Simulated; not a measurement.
# hypothetical BaGd2: parallel and opposed starts

A self-consistent run ends on one state, which hangs on the start. Several orders of hypothetical BaGd2 are therefore started and their energies compared.

Program: an electronic-structure code. Level of theory: PBE; plane-wave spin-polarised DFT, collinear, default PAW files, relaxation of atoms and cell. Results are calculated unless marked as measured.

This is a report of a sequence of runs, with most program output left out.

In doubt: couplings from runs with rigid moments are approximate, which bears on exchange couplings and what follows from them.

### Step 1. The structure

It takes space group I4/mmm (No. 139, tetragonal). Conventional cell: a = 3.952 Å, b = 3.952 Å, c = 14.637 Å, α = 90.00°, β = 90.00°, γ = 90.00°. Gd has 4 Ba at 3.65 Å and 8 Gd at 3.83 to 3.95 Å nearest. Ba has 8 Gd at 3.65 Å and 4 Ba at 3.95 Å nearest. invented: Er2Mg (I4/mmm) with Ba for Mg, Gd for Er. Farther neighbours are not listed.

### Step 2. Coarse relaxation

Cell and atoms are relaxed together, until forces and stress fall under their thresholds.

input.yaml reads:

```yaml
crystal:
  lattice:
    - [-1.975917, 1.975917, 7.318698]
    - [1.975917, -1.975917, 7.318698]
    - [1.975917, 1.975917, -7.318698]
  atoms:
    - { symbol: Gd, position: [0.66060321, 0.66060321, 0.0], spin: 7.0 }
    - { symbol: Gd, position: [0.33939679, 0.33939679, 0.0], spin: 7.0 }
    - { symbol: Ba, position: [0.0, 0.0, 0.0] }
magnetization:
  spin_polarized: true
kpoints:
  mp_grid: { grid: [8, 8, 8] }
hamiltonian:
  xc: pbe
scf:
  occupations: { method: fermi_dirac, width: 0.1 }
  lower_state_search: "off"
relax:
  adjacent_minimum: "off"
  f_tol: 0.05
  max_steps: 40
  cell: { stress_tol: 0.5 }
```

Run with:

```bash
$ dft run input.yaml --threads 2 --pin off --max-ram 5120MiB --backend cpu --events-out ev --progress --plain --runs-dir out
```

Run time: 2.9 min. Hardware: 2 threads of Arm Neoverse V1, shared host; peak memory 0.68 GiB.

The steps of the relaxation:

| step | energy less that of the first step (eV) | largest force component (eV/Å) | pressure (GPa) | volume (Å³) |
| --- | --- | --- | --- | --- |
| 1 | 0.0000 | 0.9887 | 0.91 | 114.30 |
| 2 | -0.3084 | 0.4587 | 0.82 | 116.31 |
| 3 | -0.4003 | 0.3090 | 0.56 | 121.61 |
| 4 | -0.4296 | 0.0153 | -0.06 | 123.86 |
| 5 | -0.4431 | 0.0208 | -0.31 | 124.97 |
| 6 | -0.4558 | 0.0454 | -0.34 | 124.04 |
| 7* | -0.4696 | 0.0473 | -0.14 | 124.04 |

Relaxation steps marked * repeat the geometry before them on a plane-wave basis chosen anew for their cell, so energy and pressure can jump there.

The run keeps the 16 symmetry operations that it works with, so distortions that break them were not tested.

| cell as run | before | after | change |
| --- | --- | --- | --- |
| a (Å) | 7.834 | 8.851 | +13.0 % |
| b (Å) | 7.834 | 8.851 | +13.0 % |
| c (Å) | 7.834 | 8.851 | +13.0 % |
| α (°) | 150.78 | 154.96 | +2.8 % |
| β (°) | 150.78 | 154.96 | +2.8 % |
| γ (°) | 41.79 | 35.70 | -14.6 % |
| volume (Å³/atom) | 38.10 | 41.35 | +8.5 % |

The atoms that moved most (Å, as changes of fractional coordinates times the final cell):

| atom | dx | dy | dz | length |
| --- | --- | --- | --- | --- |
| Gd2 | 0.000 | 0.000 | -0.357 | 0.357 |
| Gd1 | 0.000 | 0.000 | 0.357 | 0.357 |

The relaxed structure:

```
Gd Ba
1.0
    -1.91845    1.91845    8.42536
     1.91845   -1.91845    8.42536
     1.91845    1.91845   -8.42536
Gd Ba
2 1
Direct
  0.68182 0.68182 0.00000
  0.31818 0.31818 0.00000
  0.00000 0.00000 0.00000
```

The relaxation ends with a largest force component of 0.047 eV/Å and a pressure of -0.14 GPa.

### Step 3. Relaxing the structure

This relaxation starts from the cell in which the run before ended, with a plane-wave basis chosen for that cell.

input.yaml, the sections that differ from step 2:

```yaml
crystal:
  lattice:
    - [-1.91845378, 1.91845378, 8.42535767]
    - [1.91845378, -1.91845378, 8.42535767]
    - [1.91845378, 1.91845378, -8.42535767]
  atoms:
    - { symbol: Gd, position: [0.68181544, 0.68181544, 0.0], spin: 7.0 }
    - { symbol: Gd, position: [0.31818456, 0.31818456, 0.0], spin: 7.0 }
    - { symbol: Ba, position: [0.0, 0.0, 0.0] }
kpoints:
  mp_grid: { grid: [12, 12, 12] }
relax:
  adjacent_minimum: "off"
  f_tol: 0.01
  max_steps: 60
  cell: {}
# magnetization, hamiltonian, scf: as in step 2
```

Run time: 5.3 min. Hardware: 2 threads; peak memory 1.1 GiB; 10 min of CPU time.

Relaxation path:

| step | energy less that of the first step (eV) | largest force component (eV/Å) | pressure (GPa) | volume (Å³) |
| --- | --- | --- | --- | --- |
| 1 | 0.0000 | 0.0465 | -0.14 | 124.04 |
| 2 | -0.0015 | 0.0025 | -0.04 | 123.54 |
| 3 | -0.0023 | 0.0122 | 0.04 | 123.07 |
| 4 | -0.0027 | 0.0022 | 0.00 | 123.28 |
| 5* | -0.0026 | 0.0023 | 0.00 | 123.28 |

Relaxation steps marked * repeat the geometry before them on a plane-wave basis chosen anew for their cell, so energy and pressure can jump there.

Forces are held to the 16 operations that the run works with; a distortion that breaks them can't arise in this run.

| conventional cell, symmetrised | before | after | change |
| --- | --- | --- | --- |
| a (Å) | 3.837 | 3.802 | -0.9 % |
| b (Å) | 3.837 | 3.802 | -0.9 % |
| c (Å) | 16.851 | 17.058 | +1.2 % |
| volume (Å³/atom) | 41.35 | 41.09 | -0.6 % |

Final coordinates:

```xyz
3
Lattice="-1.9010 1.9010 8.5289 1.9010 -1.9010 8.5289 1.9010 1.9010 -8.5289" Properties=species:S:1:pos:R:3 pbc="T T T"
Gd    0.0000    0.0000   11.6398
Gd    0.0000    0.0000    5.4181
Ba    0.0000    0.0000    0.0000
```

The relaxation ends with a largest force component of 0.0023 eV/Å and a pressure of 0.00 GPa.

### Step 4. Run 1 (ferro ++)

The first start has every moment pointing the same way.

input.yaml, the sections that differ from step 3:

```yaml
crystal:
  lattice:
    - [-1.90097496, 1.90097496, 8.52894128]
    - [1.90097496, -1.90097496, 8.52894128]
    - [1.90097496, 1.90097496, -8.52894128]
  atoms:
    - { symbol: Gd, position: [0.68236937, 0.68236937, 0.0], spin: 7.0 }
    - { symbol: Gd, position: [0.31763063, 0.31763063, 0.0], spin: 7.0 }
    - { symbol: Ba, position: [0.0, 0.0, 0.0] }
checkpoint:
  write: ground.run
  compress: false
  write_wavefunctions: false
  write_every: 100000
output:
  write_density: true
  write_potential: true
  elf: true
  volumetric_format: npy
# magnetization, kpoints, hamiltonian, scf: as in step 3
# relax: removed
```

Run time: 2.2 min. Hardware: 2 threads; peak memory 1.1 GiB.

Site moment by atom:

| atom | site moment (μB) |
| --- | --- |
| Gd1 | 7.29 |
| Gd2 | 7.29 |
| Ba3 | 0.01 |

The run ends ferromagnetic, with moments up to 7.29 μB.

Spin density in the ac plane of the conventional cell at fractional y = 0.000, with atoms of Gd and Ba within 0.2 Å of it.

Ten even steps from '0' (0 e/Å³) to '9' (12 e/Å³), each cell a mean:
```
00000000000000
00000000000000
00000000000000
00000000000000
00000000000000
00000000000000
10000000000001
95100000000038
10000000000001
00000000000000
00000000000000
00000000000000
00000000000000
00000000000000
00000000000000
32000000000012
95100000000027
00000000000000
00000000000000
00000000000000
00000000000000
00000000000000
00000000000000
00000000000000
```
Columns run along a (3.8 Å), rows up along c (17.1 Å), edges of the conventional cell, whose origin can differ from the input's. Atoms in or near the plane, at fractional coordinates: Gd at (0.00, 0.68), Gd at (0.00, 0.32), Ba at (0.00, 0.00).

Valence density in the ac plane of the conventional cell at fractional y = 0.000, with atoms of Gd and Ba within 0.2 Å of it. It is the smooth field of the valence electrons, not physical close to the nuclei.

Ten steps, logarithmic in the rise over the least value, from '_' (0 e/Å³) to '@' (12 e/Å³), each cell a mean:
```
====++==::..______..--==++==
----::..____________....::--
____________________________
____________________________
____________________________
......__________________....
##**++--....______..::==++##
@@@@##++::..______..--**%%@@
##**++--..__________::==**##
....____________________....
____________________________
____________________________
____________________________
____________________________
::::..________________....::
%%##**==..________..::++##%%
@@@@##++::..______..--**%%@@
**++==::..________....--==++
____________________________
____________________________
____________________________
____________________________
====--::..__________..::--==
--==++==::..______..--==++==
```
Columns run along a (3.8 Å), rows up along c (17.1 Å), edges of the conventional cell, whose origin can differ from the input's. Atoms in or near the plane, at fractional coordinates: Gd at (0.00, 0.68), Gd at (0.00, 0.32), Ba at (0.00, 0.00).

ELF in the ac plane of the conventional cell at fractional y = 0.000, with atoms of Gd and Ba within 0.2 Å of it. It is the smooth field of the valence electrons, not physical close to the nuclei.

Values, 24 rows by 14 columns, each cell a mean:
```
0.41 0.57 0.79 0.79 0.54 0.22 0.08 0.07 0.12 0.33 0.68 0.82 0.71 0.48
0.60 0.56 0.47 0.32 0.19 0.16 0.21 0.23 0.18 0.16 0.23 0.39 0.52 0.58
0.20 0.21 0.21 0.24 0.29 0.33 0.37 0.39 0.36 0.31 0.27 0.23 0.21 0.20
0.58 0.56 0.52 0.45 0.37 0.30 0.26 0.26 0.27 0.33 0.41 0.48 0.54 0.57
0.55 0.53 0.51 0.47 0.42 0.37 0.34 0.34 0.35 0.39 0.44 0.49 0.52 0.54
0.24 0.24 0.24 0.28 0.39 0.52 0.60 0.63 0.57 0.47 0.34 0.25 0.23 0.24
0.69 0.67 0.56 0.35 0.22 0.30 0.49 0.56 0.41 0.24 0.25 0.45 0.61 0.69
0.46 0.72 0.81 0.65 0.29 0.15 0.21 0.27 0.17 0.17 0.44 0.75 0.81 0.62
0.71 0.68 0.59 0.37 0.16 0.14 0.23 0.27 0.19 0.13 0.23 0.47 0.64 0.70
0.23 0.22 0.19 0.19 0.23 0.30 0.36 0.38 0.34 0.27 0.21 0.19 0.20 0.23
0.50 0.48 0.43 0.35 0.27 0.22 0.18 0.18 0.19 0.23 0.30 0.38 0.45 0.49
0.60 0.53 0.40 0.25 0.14 0.08 0.06 0.05 0.07 0.10 0.18 0.31 0.46 0.57
0.60 0.54 0.42 0.27 0.16 0.10 0.07 0.07 0.08 0.12 0.20 0.33 0.47 0.58
0.41 0.40 0.38 0.34 0.30 0.26 0.24 0.24 0.25 0.28 0.32 0.36 0.39 0.41
0.31 0.28 0.21 0.17 0.19 0.26 0.35 0.38 0.32 0.23 0.17 0.18 0.24 0.29
0.70 0.75 0.70 0.47 0.20 0.13 0.20 0.24 0.16 0.13 0.30 0.59 0.73 0.74
0.50 0.73 0.80 0.62 0.28 0.16 0.26 0.32 0.21 0.18 0.42 0.73 0.80 0.64
0.60 0.54 0.43 0.27 0.23 0.36 0.56 0.62 0.48 0.29 0.22 0.34 0.48 0.57
0.26 0.27 0.29 0.34 0.43 0.51 0.56 0.57 0.54 0.48 0.39 0.32 0.28 0.27
0.61 0.59 0.55 0.48 0.40 0.33 0.29 0.28 0.30 0.35 0.43 0.51 0.56 0.60
0.50 0.49 0.47 0.43 0.37 0.32 0.29 0.29 0.30 0.34 0.40 0.45 0.48 0.49
0.19 0.19 0.18 0.19 0.24 0.30 0.36 0.38 0.34 0.27 0.21 0.18 0.18 0.20
0.71 0.69 0.62 0.45 0.24 0.15 0.16 0.17 0.15 0.17 0.33 0.54 0.66 0.70
0.23 0.42 0.75 0.83 0.61 0.25 0.08 0.06 0.12 0.38 0.74 0.83 0.64 0.31
```
Columns run along a (3.8 Å), rows up along c (17.1 Å), edges of the conventional cell, whose origin can differ from the input's. Atoms in or near the plane, at fractional coordinates: Gd at (0.00, 0.68), Gd at (0.00, 0.32), Ba at (0.00, 0.00).

### Step 5. Order 2, typed as antiferro +−

Opposed moments come next; the k mesh has the same density, so that energies compare.

input.yaml, the sections that differ from step 4:

```yaml
crystal:
  lattice:
    - [-1.90097496, 1.90097496, 8.52894128]
    - [1.90097496, -1.90097496, 8.52894128]
    - [1.90097496, 1.90097496, -8.52894128]
  atoms:
    - { symbol: Gd, position: [0.68236937, 0.68236937, 0.0], spin: 7.0 }
    - { symbol: Gd, position: [0.31763063, 0.31763063, 0.0], spin: -7.0 }
    - { symbol: Ba, position: [0.0, 0.0, 0.0] }
# magnetization, kpoints, hamiltonian, scf, checkpoint: as in step 4
# output: removed
```

The job ended after 2.7 min (2 threads; peak memory 1.2 GiB).

Site moment by atom:

| atom | site moment (μB) |
| --- | --- |
| Gd1 | 7.25 |
| Gd2 | -7.25 |
| Ba3 | 0.00 |

The run ends antiferromagnetic, with moments up to 7.25 μB, 3.50 meV an atom above the first run in free energy.

### Step 6. Order 3, typed as antiferro q=(1/2,1/2,1/2) +−−+

Wavevectors q are in fractions of the reciprocal vectors of the first cell as typed.

This order needs a doubled cell of 6 atoms.

input.yaml, the sections that differ from step 5:

```yaml
crystal:
  lattice:
    - [-3.80194992, 3.80194992, 17.05788256]
    - [0.0, 0.0, 17.05788256]
    - [0.0, 3.80194992, 0.0]
  atoms:
    - { symbol: Gd, position: [0.0, 0.68236937, 0.0], spin: 7.0 }
    - { symbol: Gd, position: [0.5, 0.68236937, 0.0], spin: -7.0 }
    - { symbol: Gd, position: [0.0, 0.31763063, 0.0], spin: -7.0 }
    - { symbol: Gd, position: [0.5, 0.31763063, 0.0], spin: 7.0 }
    - { symbol: Ba, position: [0.0, 0.0, 0.0] }
    - { symbol: Ba, position: [0.5, 0.0, 0.0] }
kpoints:
  mp_grid: { grid: [6, 12, 12] }
# magnetization, hamiltonian, scf, checkpoint: as in step 5
```

Run time: 3.1 min. Hardware: 2 threads; peak memory 2.2 GiB; 6 min of CPU time.

Site moment by atom:

| atom | site moment (μB) |
| --- | --- |
| Gd1 | 7.31 |
| Gd2 | -7.31 |
| Gd3 | -7.31 |
| Gd4 | 7.31 |
| Ba5 | 0.00 |
| Ba6 | 0.00 |

The run ends antiferromagnetic, with moments up to 7.31 μB, 7.26 meV an atom below the first run in free energy.

### Step 7. Start 4: antiferro q=(0,0,1/2) +−−+

A self-consistent run from these starting moments shows which magnetic state they lead to.

The cell is doubled to 6 atoms to hold this order.

This run holds the same structure in another cell (a 17.885 → 8.943 Å, b 17.058 → 8.943 Å, c 3.802 → 17.885 Å, α 90.0 → 155.5°, β 77.7 → 155.5°, γ 17.5 → 35.0°).

input.yaml, the sections that differ from step 6:

```yaml
crystal:
  lattice:
    - [-1.90097496, 1.90097496, 8.52894128]
    - [1.90097496, -1.90097496, 8.52894128]
    - [3.80194992, 3.80194992, -17.05788256]
  atoms:
    - { symbol: Gd, position: [0.68236937, 0.68236937, 0.0], spin: 7.0 }
    - { symbol: Gd, position: [0.68236937, 0.68236937, 0.5], spin: -7.0 }
    - { symbol: Gd, position: [0.31763063, 0.31763063, 0.0], spin: -7.0 }
    - { symbol: Gd, position: [0.31763063, 0.31763063, 0.5], spin: 7.0 }
    - { symbol: Ba, position: [0.0, 0.0, 0.0] }
    - { symbol: Ba, position: [0.0, 0.0, 0.5] }
kpoints:
  mp_grid: { grid: [12, 12, 6] }
# magnetization, hamiltonian, scf, checkpoint: as in step 6
```

The job ended after 3.2 min (2 threads; peak memory 2.8 GiB; 6.3 min of CPU time).

The run ends antiferromagnetic, with moments up to 7.19 μB, 11.8 meV an atom above the first run in free energy.

### Step 8. Ranking

Lowest of the starts tried; no proof of the ground state. Ranking, by row:

| typed order | final state | order kept | energy over the lowest (meV an atom) | energy (meV a magnetic atom) | largest moment (μB) | net moment (μB a cell) | atoms |
| --- | --- | --- | --- | --- | --- | --- | --- |
| antiferro q=(1/2,1/2,1/2) +--+ | antiferromagnetic | yes | 0 | 0 | 7.311 | 0 | 6 |
| ferro ++ | ferromagnetic | yes | 7.261 | 10.89 | 7.288 | 15.27 | 3 |
| antiferro +- | antiferromagnetic | yes | 10.76 | 16.14 | 7.254 | 0 | 3 |
| antiferro q=(0,0,1/2) +--+ | antiferromagnetic | yes | 19.04 | 28.56 | 7.195 | 0 | 6 |

### Step 9. Against a Heisenberg model

Couplings from a run on the lowest state (rigid moments), for some of the shells:

| pair | distance (Å) | mean J (meV) | range within the shell (meV) |
| --- | --- | --- | --- |
| Gd–Gd | 3.54 | 10.1 | 0 |
| Gd–Gd | 3.80 | 4.21 | 0 |
| Gd–Gd | 5.38 | -0.168 | 0 |
| Gd–Gd | 6.22 | -0.274 | 0 |
| Gd–Gd | 6.44 | 0.0608 | 0 |
| Gd–Gd | 7.29 | -0.456 | 0 |
| Gd–Gd | 7.60 | -0.106 | 0 |
| Gd–Gd | 8.22 | -0.396 | 0 |

With E = −Σ J e·e over ordered pairs, summed pair by pair out to 10.84 Å, the orders cost (meV a magnetic atom):

| typed order | self-consistent | from the couplings |
| --- | --- | --- |
| antiferro q=(1/2,1/2,1/2) +--+ | 0.0 | 0.0 |
| ferro ++ | 10.9 | 7.8 |
| antiferro +- | 16.1 | 85.4 |
| antiferro q=(0,0,1/2) +--+ | 28.6 | 82.1 |

### Step 10. What came out

```
lowest state found                : antiferromagnetic (typed antiferro q=(1/2,1/2,1/2) +−−+)
largest site moment in that state : 7.31 μB
net moment a cell in that state   : 0 μB
next state                        : ferromagnetic, 10.9 meV a magnetic atom higher
```

What this shows: Of the runs that finished, the antiferromagnetic state from the start «antiferro q=(1/2,1/2,1/2) +−−+» lies lowest, with moments up to 7.31 μB, 11 meV a magnetic atom below the next, a ferromagnetic state. The moments on Gd change by no more than 2 % between the orders, so they keep their size. The couplings rank the orders otherwise than the self-consistent runs; why was not tested. These are free energies at a smearing of 0.1 eV. Over both relaxations the volume changed by +7.9 %. The shortest Gd–Gd distance went from 3.83 to 3.54 Å.

What this leaves open: Only free energies at a smearing of 0.1 eV are compared; with states at the Fermi level the differences shift at zero width. Only the starts of this study were tried; further patterns, canted and longer-period orders are not in the ranking. The program's own search for lower states was off in the run that this rests on. Without a U the 4f levels lie too near the Fermi level, which distorts moments, couplings and any orbital moment. The 4f shell is half filled, so it carries no orbital moment to first order.

[Logs and program files are shortened in this print: banners, set-up blocks, solver, clock and traceback lines can be left out without a mark of their own.]

[Logs are printed without paths, hosts, clocks, repeated set-up lines and the standing remarks that a program may print on its own settings, such as how far it seeks lower states.]

[Hosts, paths, dates, database ids (printed as entryN), source tags and the programs' standing remarks are cut or masked in the printed files.]

[Where a cell is said to come from a database of computed structures, the database is the Materials Project.]
